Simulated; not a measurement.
System: HgS (P3_221).

```
Hg S
1.0
     4.43071    0.00000    0.00000
    -2.21535    3.83711    0.00000
     0.00000    0.00000    9.74559
Hg S
3 3
Direct
  0.24155 0.00000 0.66667
  0.75845 0.75845 0.00000
  0.00000 0.24155 0.33333
  0.54349 0.00000 0.16667
  0.45651 0.45651 0.50000
  0.00000 0.54349 0.83333
```

The cell and positions are those that the Materials Project relaxed with its own functionals (PBE, PBE+U or r2SCAN), kept fixed. Spin-orbit coupling is left out unless a run names it. PAW set soft_2, made with PBE.

Gaps computed with an electronic-structure code without a self-energy: LDA 1.54 eV, PBEsol 1.61 eV, PBE 1.68 eV, PBE+SOC 1.69 eV, HSE06 2.61 eV, PBE0 3.28 eV and DDH-PBE0 2.63 eV.

Question: What gap should G0W0 on PBE give (6×6×2 mesh, 985 empty bands, screening to 190 eV, default PAW files)?

About 2.65 eV: on its mesh the run moves the gap from 1.70 eV by +0.97 eV, and the mesh misses the edges by 0.02 eV. Among the scalar-relativistic levels given, DDH-PBE0 is nearest (−0.02 eV). Bands and cutoff are finite, so the gap is not at the basis limit. The miss can reach some tenths of an eV and take either sign; the mesh is an error of its own. The many-body steps are scalar-relativistic: spin-orbit coupling is not in them.

Wall times in the study that this comes from, which may hold more runs than are used here (HgS, 6 atoms, k-mesh 6×6×2, cutoff 420 eV), all on 1 × NVIDIA H100 80GB HBM3 (shared by up to 3 runs) with 3 threads of AMD EPYC 7R13 (Zen 3), shared host:

| run | level | empty bands | screening cutoff | frequencies | wall time |
| --- | --- | --- | --- | --- | --- |
| SCF and bands | PBE | – | – | – | 3.5 s |
| G0W0 | PBE | 985 | 190 eV | contour deformation | 2.2 min |
| SCF and bands | HSE06 | – | – | – | 29 s |
| SCF and bands | PBE, spin-orbit | – | – | – | 4.1 s |
| SCF and bands | PBE0 | – | – | – | 16 s |
| SCF and bands | LDA | – | – | – | 1.8 s |
| SCF and bands | PBEsol | – | – | – | 2.5 s |
| SCF and bands | dielectric-dependent PBE0 | – | – | – | 43 s |

[Paths, hosts, dates, memory and timing lines, banners, echoed tables and standing remarks are left out of the program output.]

[Logs are printed without paths, hosts, clocks, repeated set-up lines and the standing remarks that a program may print on its own settings, such as how far it seeks lower states.]

[Runs of the session that timed out or met a known fault of the program may be left out.]

[Cells called generated may have been cut or substituted from an entry of the Crystallography Open Database or the Materials Project.]

[Hosts, paths, dates, database ids (printed as entryN), source tags and the programs' standing remarks are cut or masked in the printed files.]
